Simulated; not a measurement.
## SrHfO3 (P4mm): the gap up the ladder of methods

Wanted: a ladder of band gaps for SrHfO3 (P4mm), from density functionals to G0W0.

Main program and level: unnamed code; density functionals, hybrids and G0W0, plane waves, PAW.

## (1) The starting structure

Symmetry: P4mm, No. 99, tetragonal system. The conventional cell has a = 4.138 Å, b = 4.138 Å, c = 4.147 Å, α = 90.00°, β = 90.00°, γ = 90.00°. Nearest to Sr lie 12 O at 2.82 to 3.05 Å. Nearest to Hf lie 6 O at 2.04 to 2.10 Å. Nearest to O lie 2 Hf at 2.07 Å and 4 Sr at 2.82 to 3.05 Å. Nearest to O lie 2 Hf at 2.04 to 2.10 Å and 4 Sr at 2.93 Å. Farther neighbours and most contacts between anions are not listed.

The cell and positions are those that the Materials Project relaxed with its own functionals (PBE, PBE+U or r2SCAN), kept fixed. Spin-orbit coupling is left out unless a step names it.

The logs state that the PAW files were generated under PBE.

## (2) LDA on the 6×6×6 mesh

Levels along a band path and on the mesh show where this functional puts the band edges.

This step: DFT, LDA, plane waves, PAW; PAW set soft_1.

File input.yaml:

```yaml
crystal:
  lattice:
    - [4.138109, 0.0, 0.0]
    - [0.0, 4.138109, 0.0]
    - [0.0, 0.0, 4.146736]
  atoms:
    - { symbol: Sr, position: [0.5, 0.5, 0.514816] }
    - { symbol: Hf, position: [0.0, 0.0, 0.992819] }
    - { symbol: O, position: [0.5, 0.0, 0.975217] }
    - { symbol: O, position: [0.0, 0.5, 0.975217] }
    - { symbol: O, position: [0.0, 0.0, 0.485932] }
kpoints:
  mp_grid: { grid: [6, 6, 6] }
  band_path:
    path:
      - [[0.0, 0.0, 0.0], [0.0, 0.5, 0.0], [0.5, 0.5, 0.0], [0.0, 0.0, 0.0], [0.0, 0.0, 0.5], [0.0, 0.5, 0.5], [0.5, 0.5, 0.5], [0.0, 0.0, 0.5]]
      - [[0.0, 0.5, 0.0], [0.0, 0.5, 0.5]]
      - [[0.5, 0.5, 0.0], [0.5, 0.5, 0.5]]
    npoints: 10
hamiltonian:
  xc: lda
  pseudopotentials: { kind: paw, paw: { folder: soft_1 }, xc_functional: pbe }
scf:
  occupations: { method: fermi_dirac, width: 0.02 }
  n_extra_bands: 5
output:
  eigenvalues: true
  write_density: true
  write_potential: true
  elf: true
  volumetric_format: npy
```

Started as:

```
$ dft run input.yaml --threads 3 --pin off --max-ram 92160MiB --backend cuda --events-out ev --progress --plain --runs-dir out --devices 1 --max-vram 13GiB
```

Numbers of over 12 decimals in the logs are rounded to 6 here.

What it wrote:

```text
scf.n_extra_bands = 5 over 27 filled bands (N_el = 54.0): the run solves 32 bands
GPUs: using 1 of 1 available (devices: 1).
Engine: dft, x86_64-unknown-linux-gnu
Pseudopotentials: kind: paw
Pseudopotential: Sr, paw, valence charge 10, recommended cutoff 420 eV (normal), soft_1/Sr.paw
Pseudopotential: Hf, paw, valence charge 26, recommended cutoff 420 eV (normal), soft_1/Hf.paw
Pseudopotential: O, paw, valence charge 6, recommended cutoff 420 eV (normal), soft_1/O.paw
Functional definition: SPW92
  exchange = slater_x
  correlation = pw_c
device memory: the entry about to start is reckoned to put 1.9 GiB on a device that reports 47.7 GiB free (of which the cap on the GPU budget leaves the run 13.0 GiB)
GPU FFT provider: cuFFT
GPU libraries: cuBLAS 13.8.2, cuFFT 12.4.0, cuSOLVER 12.3.4
Crystal: 5 atoms, lattice volume = 71.008 Å³
Basis set: ecut = 420 eV, 1357 PW (Γ)
Bands: 32, of which v1, the nominal top of the filled ones, is band 27 counted from 1 (26 counted from 0)
Symmetry: 8 space group operations
Space group: P4mm (ITA 99), of the structure as read, at distance tolerance 4.1e-5 Å
k-points: 40 of 216 (time reversal used)
Non-local potential: Sr, projectors of the file, l = 0: 3, l = 1: 2, l = 2: 2
Non-local potential: Hf, projectors of the file, l = 0: 3, l = 1: 2, l = 2: 2, l = 3: 3
Non-local potential: O, projectors of the file, l = 0: 2, l = 1: 2, l = 2: 1
PAW form: soft (Blöchl's): semilocal exchange-correlation on the pseudo side does not see the compensation charge
PAW frozen core: Sr, regenerated for the run's functional, and the local potential with it (the file was generated under x = pbe(κ = 0.804, μ = 0.219515), c = pbe(β = 0.066725))
PAW frozen core: Hf, regenerated for the run's functional, and the local potential with it (the file was generated under x = pbe(κ = 0.804, μ = 0.219515), c = pbe(β = 0.066725))
PAW frozen core: O, regenerated for the run's functional, and the local potential with it (the file was generated under x = pbe(κ = 0.804, μ = 0.219515), c = pbe(β = 0.066725))
PAW one-centre angular grid: Sr, 110 points (default); XC on 64 Gauss nodes
PAW one-centre angular grid: Hf, 590 points (default); XC on 64 Gauss nodes
PAW one-centre angular grid: O, 110 points (default); XC on 64 Gauss nodes
Initial density: superposition of atomic densities (chi_scale 0.1, normalization cell, long waves kept (reshape's long-wave potential 0.00 eV rms))
Initial wavefunctions: pseudopotential atomic-orbital guess
GPU buffer pool allocated for 27000 grid points (all kernels)
GPU transforms: local potential and band sums: pruned to the plane-wave sphere, on 27×27×27
Functional: x = slater, c = lda
SCF iter   1: F=—  HF=-20598.502620 eV  |F-HF|=—  |Δ(HF+E_count)|=         —  Δρ=9.30e-2  dr2=5.12e0  ethr=3.10e-3  ⟨swp⟩=8.9  Hψ=6397  notcnv=0
preconditioner: auto → Resta (q_TF=auto, 2.607 Å⁻¹)  ε∞=4.8  [insulator: Δε(μ)=2.079 eV  Ē_g=15.088 eV  σ=0.020 eV  W_gap=1.00  n_scr=18 (ndim 8)  ℏωp=29.2 eV  f_vac=0.000  D(μ)=0.00/eV (n_scr^D=0)  ε∞_Penn≈4.8]
SCF iter   2: F=—  HF=-20597.318691 eV  |F-HF|=—  |Δ(HF+E_count)|=    1.18e0  Δρ=3.42e-2  dr2=7.40e-1  ethr=3.10e-3  ⟨swp⟩=3.1  Hψ=2972  notcnv=0  defer=40
SCF iter   3: F=—  HF=-20597.123081 eV  |F-HF|=—  |Δ(HF+E_count)|=   1.96e-1  Δρ=1.84e-2  dr2=2.18e-1  ethr=1.37e-3  ⟨swp⟩=2.0  Hψ=2081  notcnv=0  defer=40
SCF iter   4: F=—  HF=-20597.075914 eV  |F-HF|=—  |Δ(HF+E_count)|=   4.72e-2  Δρ=5.92e-3  dr2=1.48e-2  ethr=4.03e-4  ⟨swp⟩=3.0  Hψ=2652  notcnv=0  defer=40
SCF iter   5: F=—  HF=-20597.078971 eV  |F-HF|=—  |Δ(HF+E_count)|=   3.06e-3  Δρ=2.14e-3  dr2=3.10e-3  ethr=2.73e-5  ⟨swp⟩=2.4  Hψ=2436  notcnv=0  defer=40
SCF iter   6: F=—  HF=-20597.077610 eV  |F-HF|=—  |Δ(HF+E_count)|=   1.36e-3  Δρ=4.43e-4  dr2=1.43e-4  ethr=5.74e-6  ⟨swp⟩=2.0  Hψ=2468  notcnv=0  defer=40
SCF iter   7: F=—  HF=-20597.077697 eV  |F-HF|=—  |Δ(HF+E_count)|=   8.66e-5  Δρ=1.69e-4  dr2=2.01e-5  ethr=2.65e-7  ⟨swp⟩=2.0  Hψ=2320  notcnv=0  defer=40
SCF iter   8: F=—  HF=-20597.077900 eV  |F-HF|=—  |Δ(HF+E_count)|=   2.02e-4  Δρ=6.08e-5  dr2=2.57e-6  ethr=3.73e-8  ⟨swp⟩=2.0  Hψ=2227  notcnv=0  defer=40
SCF iter   9: F=—  HF=-20597.077900 eV  |F-HF|=—  |Δ(HF+E_count)|=   1.93e-7  Δρ=5.72e-5  dr2=1.82e-6  ethr=4.75e-9  ⟨swp⟩=2.0  Hψ=2094  notcnv=0  defer=40
SCF iter  10: F=-20597.077899 eV  HF=-20597.077899 eV  |F-HF|=1.60e-8  |Δ(HF+E_count)|=   3.83e-7  Δρ=9.32e-6  dr2=4.97e-8  ethr=1.85e-10  ⟨swp⟩=9.2  Hψ=5065  notcnv=0
SCF 1 converged in 10 iterations: F = -20597.077899 eV  dr2 = 4.97e-8
[...]
device memory: the entry about to start is reckoned to put 2.7 GiB on a device that reports 52.3 GiB free (of which the cap on the GPU budget leaves the run 13.0 GiB)
NSCF: frozen V_eff on 93 k-points, pencils in batches of 32, up to order 144
SCF converged after 10 iterations
Free energy (F): -20597.077899 eV
Harris-Foulkes:  -20597.077899 eV  (|F-HF|=1.60e-8)
Internal energy: -20597.077899 eV  (E = F + TS)
E sigma→0 (E₀):  -20597.077899 eV
Fermi energy:    11.559495 eV
--- Per-component energies (eV) ---
  E_band       = -186.792703
  E_kinetic    = 1140.064154
  E_local      = -9608.721110  (includes V_loc(G=0)·N_el)
  E_nonlocal   = 478.511797
  E_hartree    = 4368.954266
  E_xc         = -649.432341
  E_vxc        = -682.478760  (∫ρ·V_xc dr)
  E_paw        = -10506.126242  (= ΣΔE_a)
  E_vpaw       = -252.073398  (= ΣTr[D̂ρ^β])
  E_aug_tail   = 0.002434  (compensation charges beyond the density's cutoff)
  E_ewald      = -5823.372846
  E_core_change = 3.041987  (= ΣΔE_core)
  E_smearing   = -0.000000  (= −TS)
  E_closure    = 0.000000  (closes the sum)
  Σ components = -20597.077899   (vs F -20597.077899, Δ=0.00e0)
--- Band table (eV; the first three rows and the last of 40) ---
  k-point 0: bands = [... 23 lower, 8.7714, 9.4893, 9.4893, 9.5126, 13.3495, 13.4279, 13.4279, 14.0693, ... 1 higher]
  k-point 1: bands = [... 23 lower, 8.5766, 8.7290, 9.4182, 9.4182, 13.4600, 14.0499, 14.0499, 14.6427, ... 1 higher]
  k-point 2: bands = [... 23 lower, 8.0303, 8.2611, 9.3381, 9.3381, 13.7187, 15.3349, 15.3349, 15.6387, ... 1 higher]
  k-point 39: bands = [... 23 lower, 6.3021, 9.7123, 9.7380, 9.7380, 15.8637, 15.8637, 15.8800, 17.4412, ... 1 higher]
```

Elapsed: 7.1 s, on 1 × NVIDIA H100 80GB HBM3 (shared by 6 runs) with 3 threads of AMD EPYC 7R13 (Zen 3), shared host; peak memory 0.94 GiB.

Numbers from this step:

```
filled bands         : 27
gap                  : 3.611 eV
valence top at       : A
conduction bottom at : Γ
least direct gap     : 3.837 eV
```

Over mesh and path the gap is 3.611 eV, from k = (0.500, 0.500, 0.500) to k = Γ. The least direct gap found is 3.837 eV, at k = Γ.

## (3) LDA+SOC on the 6×6×6 mesh

This run has two-component orbitals with spin-orbit coupling.

This step: DFT, LDA with spin-orbit coupling, plane waves, PAW; PAW set soft_1.

input.yaml, the sections that differ from step 2:

```yaml
kpoints:
  mp_grid: { grid: [6, 6, 6] }
  band_path:
    path:
      - [0.0, 0.0, 0.0]
      - [0.0, 0.5, 0.0]
      - [0.5, 0.5, 0.0]
      - [0.0, 0.0, 0.5]
      - [0.0, 0.5, 0.5]
      - [0.5, 0.5, 0.5]
    npoints: 1
hamiltonian:
  xc: lda
  pseudopotentials: { kind: paw_fr, paw: { folder: soft_1 }, xc_functional: pbe }
scf:
  occupations: { method: fixed }
  n_extra_bands: 10
magnetization:
  noncollinear: true
  spin_orbit: true
# crystal, output: as in step 2
```

What it wrote:

```text
[...]
GPUs: using 1 of 1 available (devices: 1).
[...]
non-collinear run that drives no moment, with spin-orbit: no starting moment large enough to seed its density (crystal.atoms[].spin), no starting occupations that ask for one, no magnetisation constraint and no magnetic field, so the semilocal B_xc is pinned to zero
[...]
GPU FFT provider: cuFFT
GPU libraries: cuBLAS 13.8.2, cuFFT 12.4.0, cuSOLVER 12.3.4
Crystal: 5 atoms, lattice volume = 71.008 Å³
Basis set: ecut = 420 eV, 1357 PW (Γ)
Bands: 64, of which v1, the nominal top of the filled ones, is band 54 counted from 1 (53 counted from 0)
Symmetry: 8 space group operations + 8 with time reversal
[...]
k-points: 40 of 216 (time reversal used)
Projection manifold: j_resolved (fully-relativistic pseudo-atomic orbitals)
[...]
GPU buffer pool allocated for 27000 grid points (all kernels)
[...]
Absolute magnetization: 0.0000 μB (∫|m|)
  site 0: m = (+0.0000, +0.0000, +0.0000) μB, |m| = 0.0000 μB  (R = 1.16 Å)
  site 1: m = (+0.0000, +0.0000, +0.0000) μB, |m| = 0.0000 μB  (R = 0.84 Å)
  site 2: m = (+0.0000, +0.0000, +0.0000) μB, |m| = 0.0000 μB  (R = 0.85 Å)
  site 3: m = (+0.0000, +0.0000, +0.0000) μB, |m| = 0.0000 μB  (R = 0.85 Å)
  site 4: m = (+0.0000, +0.0000, +0.0000) μB, |m| = 0.0000 μB  (R = 0.84 Å)
Free energy (F): -20615.482241 eV
[...]
Internal energy: -20615.482241 eV  (E = F + TS)
E sigma→0 (E₀):  -20615.482241 eV
Fermi energy:    9.735860 eV
[...]
--- Band table (eV; the first three rows and the last of 40) ---
  k-point 0: bands = [... 50 lower, 9.5749, 9.5749, 9.5931, 9.5931, 13.2849, 13.2849, 13.3385, 13.3385, ... 6 higher]
  k-point 1: bands = [... 50 lower, 9.3365, 9.3365, 9.5167, 9.5167, 13.4363, 13.4363, 13.9612, 13.9612, ... 6 higher]
  k-point 2: bands = [... 50 lower, 9.2285, 9.2285, 9.4525, 9.4525, 13.7055, 13.7055, 15.2370, 15.2370, ... 6 higher]
  k-point 39: bands = [... 50 lower, 9.7269, 9.7269, 9.7359, 9.7359, 15.8123, 15.8123, 15.8766, 15.8766, ... 6 higher]
[key lines of the parts left out:]
SCF converged after 11 iterations
Magnetization: |M| = 0.0000 μB,  M = (+0.0000, +0.0000, +0.0000) μB
```

Wall time 12 s (1 × NVIDIA H100 80GB HBM3 (shared by 6 runs) with 3 threads); peak memory 1.1 GiB.

This step gave:

* gap: 3.549 eV
* valence top at: A
* conduction bottom at: Γ
* least direct gap: 3.692 eV

Over mesh and listed points the gap is 3.549 eV, from k = (0.500, 0.500, 0.500) to k = Γ. The least direct gap found is 3.692 eV, at k = Γ. LDA+SOC against LDA: 3.549 − 3.611 = −0.062 eV, with the same mesh, set of files (read in its fully relativistic form for the spin-orbit run) and cutoff, and both edges at the same k points. The spin-orbit run sees mesh and listed points alone, so its gap is an upper bound: the coupling can move an edge off these points, the more so as this crystal has no centre of inversion, and the change over the zone, its sign included where it is small, is not known.

## (4) HSE06 on the 4×4×4 mesh

HSE06 mixes in a quarter of exact exchange at short range.

This step: DFT, HSE06, plane waves, PAW; PAW set soft_1.

input.yaml, as its differences from that of step 3:

```diff
@@ -12,3 +12,3 @@
 kpoints:
-  mp_grid: { grid: [6, 6, 6] }
+  mp_grid: { grid: [4, 4, 4] }
   band_path:
@@ -23,15 +23,8 @@
 hamiltonian:
-  xc: lda
-  pseudopotentials: { kind: paw_fr, paw: { folder: soft_1 }, xc_functional: pbe }
+  xc: hse06
+  pseudopotentials: { kind: paw, paw: { folder: soft_1 } }
 scf:
   occupations: { method: fixed }
-  n_extra_bands: 10
-magnetization:
-  noncollinear: true
-  spin_orbit: true
+  n_extra_bands: 5
 output:
   eigenvalues: true
-  write_density: true
-  write_potential: true
-  elf: true
-  volumetric_format: npy
```

What it wrote:

```text
[...]
GPUs: using 1 of 1 available (devices: 1).
[...]
davidson cushion auto → on  (no smearing: the cushion is to keep the highest requested band from converging to the state above it; pin scf.eigensolver.cushion to override)
[...]
GPU FFT provider: cuFFT
GPU libraries: cuBLAS 13.8.2, cuFFT 12.4.0, cuSOLVER 12.3.4
Crystal: 5 atoms, lattice volume = 71.008 Å³
Basis set: ecut = 420 eV, 1357 PW (Γ)
[...]
Fermi energy:    9.099666 eV
[...]
--- Band table (eV; the first three rows and the last of 18) ---
  k-point 0: bands = [... 23 lower, 8.0540, 8.7643, 8.7643, 8.7817, 14.4296, 14.5055, 14.5055, 15.1578, ... 1 higher]
  k-point 1: bands = [... 23 lower, 7.5624, 7.7133, 8.6368, 8.6368, 14.6807, 15.7890, 15.7890, 16.2842, ... 1 higher]
  k-point 2: bands = [... 23 lower, 7.0501, 7.4270, 8.5642, 8.5642, 15.0025, 17.2587, 17.3903, 17.3903, ... 1 higher]
  k-point 17: bands = [... 23 lower, 5.4690, 9.0737, 9.0997, 9.0997, 16.9497, 16.9497, 16.9684, 18.7817, ... 1 higher]
[key lines of the parts left out:]
Free energy (F): -20980.300247 eV
```

Elapsed: 21 s, on 1 × NVIDIA H100 80GB HBM3 (shared by 6 runs) with 3 threads; peak memory 1.2 GiB.

Numbers from this step:

```yaml
gap: 5.330 eV
valence_top_at: A
conduction_bottom_at: Γ
least_direct_gap: 5.648 eV
exact_exchange_fraction: 0.25
```

Over mesh and listed points the gap is 5.330 eV, from k = (0.500, 0.500, 0.500) to k = Γ. The least direct gap found is 5.648 eV, at k = Γ. HSE06 against LDA: 5.330 − 3.611 = +1.719 eV. The runs also differ in mesh (6×6×6 and 4×4×4), so how much of this comes from the functional alone is not known.

## (5) PBE0 on the 4×4×4 mesh

PBE0 mixes in a quarter of exact exchange at all distances.

This step: DFT, PBE0, plane waves, PAW; PAW set soft_1.

input.yaml, as its differences from that of step 4:

```diff
@@ -23,3 +23,3 @@
 hamiltonian:
-  xc: hse06
+  xc: pbe0
   pseudopotentials: { kind: paw, paw: { folder: soft_1 } }
@@ -30 +30,5 @@
   eigenvalues: true
+  write_density: true
+  write_potential: true
+  elf: true
+  volumetric_format: npy
```

What it wrote:

```text
[...]
GPUs: using 1 of 1 available (devices: 1).
[...]
GPU FFT provider: cuFFT
GPU libraries: cuBLAS 13.8.2, cuFFT 12.4.0, cuSOLVER 12.3.4
Crystal: 5 atoms, lattice volume = 71.008 Å³
Basis set: ecut = 420 eV, 1357 PW (Γ)
Bands: 32, of which v1, the nominal top of the filled ones, is band 27 counted from 1 (26 counted from 0)
Symmetry: 8 space group operations
[...]
k-points: 18 of 64 (time reversal used)
[...]
Fermi energy:    8.705480 eV
[...]
--- Band table (eV; the first three rows and the last of 18) ---
  k-point 0: bands = [... 23 lower, 7.6649, 8.3777, 8.3777, 8.3947, 14.7917, 14.8679, 14.8679, 15.4915, ... 1 higher]
  k-point 1: bands = [... 23 lower, 7.1631, 7.3126, 8.2482, 8.2482, 15.0449, 16.1652, 16.1652, 16.6340, ... 1 higher]
  k-point 2: bands = [... 23 lower, 6.6407, 7.0163, 8.1743, 8.1743, 15.3696, 17.6263, 17.7812, 17.7812, ... 1 higher]
  k-point 17: bands = [... 23 lower, 5.0504, 8.6796, 8.7055, 8.7055, 17.3172, 17.3172, 17.3357, 19.1577, ... 1 higher]
[key lines of the parts left out:]
Free energy (F): -20978.087187 eV
```

Wall time 19 s (1 × NVIDIA H100 80GB HBM3 (shared by 6 runs) with 3 threads); peak memory 1.2 GiB; 23 s of CPU time.

Numbers from this step:

| Quantity | Value |
| --- | --- |
| gap | 6.086 eV |
| valence top at | A |
| conduction bottom at | Γ |
| least direct gap | 6.397 eV |
| exact-exchange fraction | 0.25 |

Over mesh and listed points the gap is 6.086 eV, from k = (0.500, 0.500, 0.500) to k = Γ. The least direct gap found is 6.397 eV, at k = Γ. PBE0 against HSE06: 6.086 − 5.330 = +0.756 eV, with the same mesh, files and cutoff, and both edges at the same k points.

## (6) G0W0@LDA, 4×4×4 mesh, 562 empty bands, screening to 230 eV, PAW set soft_1 files

G0W0 replaces the xc potential by a self-energy built once from the orbitals of the start. Levels are corrected in the window of bands that the input names, at points of the mesh.

This step: G0W0 on LDA, plane waves, PAW; PAW set soft_1.

File input.yaml:

```yaml
crystal:
  lattice:
    - [4.138109, 0.0, 0.0]
    - [0.0, 4.138109, 0.0]
    - [0.0, 0.0, 4.146736]
  atoms:
    - { symbol: Sr, position: [0.5, 0.5, 0.514816] }
    - { symbol: Hf, position: [0.0, 0.0, 0.992819] }
    - { symbol: O, position: [0.5, 0.0, 0.975217] }
    - { symbol: O, position: [0.0, 0.5, 0.975217] }
    - { symbol: O, position: [0.0, 0.0, 0.485932] }
kpoints:
  mp_grid: { grid: [4, 4, 4] }
hamiltonian:
  xc: lda
  pseudopotentials: { kind: paw, paw: { folder: soft_1 }, xc_functional: pbe }
scf:
  occupations: { method: fixed }
gw:
  n_empty_bands: 562
  ecut_chi: 230.0
  qp_bands: [v2, c2]
  qp_kpoints: band_edges
  screening: { model: contour_deformation }
```

What it wrote:

```text
GPUs: using 1 of 1 available (devices: 1).
[...]
GPU FFT provider: cuFFT
GPU libraries: cuBLAS 13.8.2, cuFFT 12.4.0, cuSOLVER 12.3.4
Crystal: 5 atoms, lattice volume = 71.008 Å³
Basis set: ecut = 420 eV, 1357 PW (Γ)
Bands: 33, of which v1, the nominal top of the filled ones, is band 27 counted from 1 (26 counted from 0)
Symmetry: 8 space group operations
[...]
k-points: 18 of 64 (time reversal used)
[...]
1    29     14.6691   -11.3845    -4.7231   -17.2664  0.8053    15.8423    15.8279  root
[...]
17    26      9.7404   -25.5955     4.1304   -20.6954  0.7473     8.9630     8.9708  root
    17    27      9.7404   -25.5955     4.1304   -20.6954  0.7473     8.9630     8.9708  root
    17    28     15.8641    -7.5520    -4.7284   -13.4330  0.8267    17.0305    17.0168  root
    17    29     15.8641    -7.5520    -4.7284   -13.4330  0.8267    17.0305    17.0168  root
[key lines of the parts left out:]
SCF converged after 10 iterations
Free energy (F): -20597.068840 eV
Fermi energy:    9.740438 eV
```

It took 38 s on 1 × NVIDIA H100 80GB HBM3 (shared by 6 runs) with 3 threads; peak memory 2.1 GiB; 63 s of CPU time.

Numbers from this step:

| Quantity | Value |
| --- | --- |
| bands summed | 589 |
| RPA ε∞ on this mesh (eigenvalues) | 4.391, 4.392, 4.392 |
| plane waves in the screening matrix | 587 |
| G0W0 gap over the corrected points | 5.481 eV |
| k of the valence top | -0.5, -0.5, -0.5 |
| k of the conduction bottom | 0, 0, 0 |
| starting gap on the mesh | 3.607 eV |
| Z at the valence top | 0.7473 |
| Z at the conduction bottom | 0.8231 |
| least direct G0W0 gap over the corrected points | 5.791 eV |

Over 12 of 18 irreducible mesh points the G0W0 gap is 5.481 eV, from k = (-0.500, -0.500, -0.500) to k = Γ. The LDA gap of this run on the mesh is 3.607 eV. The two states that bound the G0W0 gap lie that far apart at the start, so the correction of the gap is 5.481 − 3.607 = +1.874 eV.

[end of part 1 of 2]

[Paths, hosts, dates, memory and timing lines, banners, echoed tables and standing remarks are left out of the program output.]

[Logs are printed without paths, hosts, clocks, repeated set-up lines and the standing remarks that a program may print on its own settings, such as how far it seeks lower states.]

[Runs of the session that timed out or met a known fault of the program may be left out.]

[Cells called generated may have been cut or substituted from an entry of the Crystallography Open Database or the Materials Project.]

[Hosts, paths, dates, database ids (printed as entryN), source tags and the programs' standing remarks are cut or masked in the printed files.]

[Where an RPA ε∞ is given, it is that of the G0W0 mesh and is not shown converged in it. Names of k-points follow the symmetry that the program found, which can be lower than the space group named. Band edges on a path are those of the sampled points; other points can move an edge, and change direct to indirect where valleys lie close.]

[Hybrid gaps are those of their k-mesh and are not shown converged in it.]
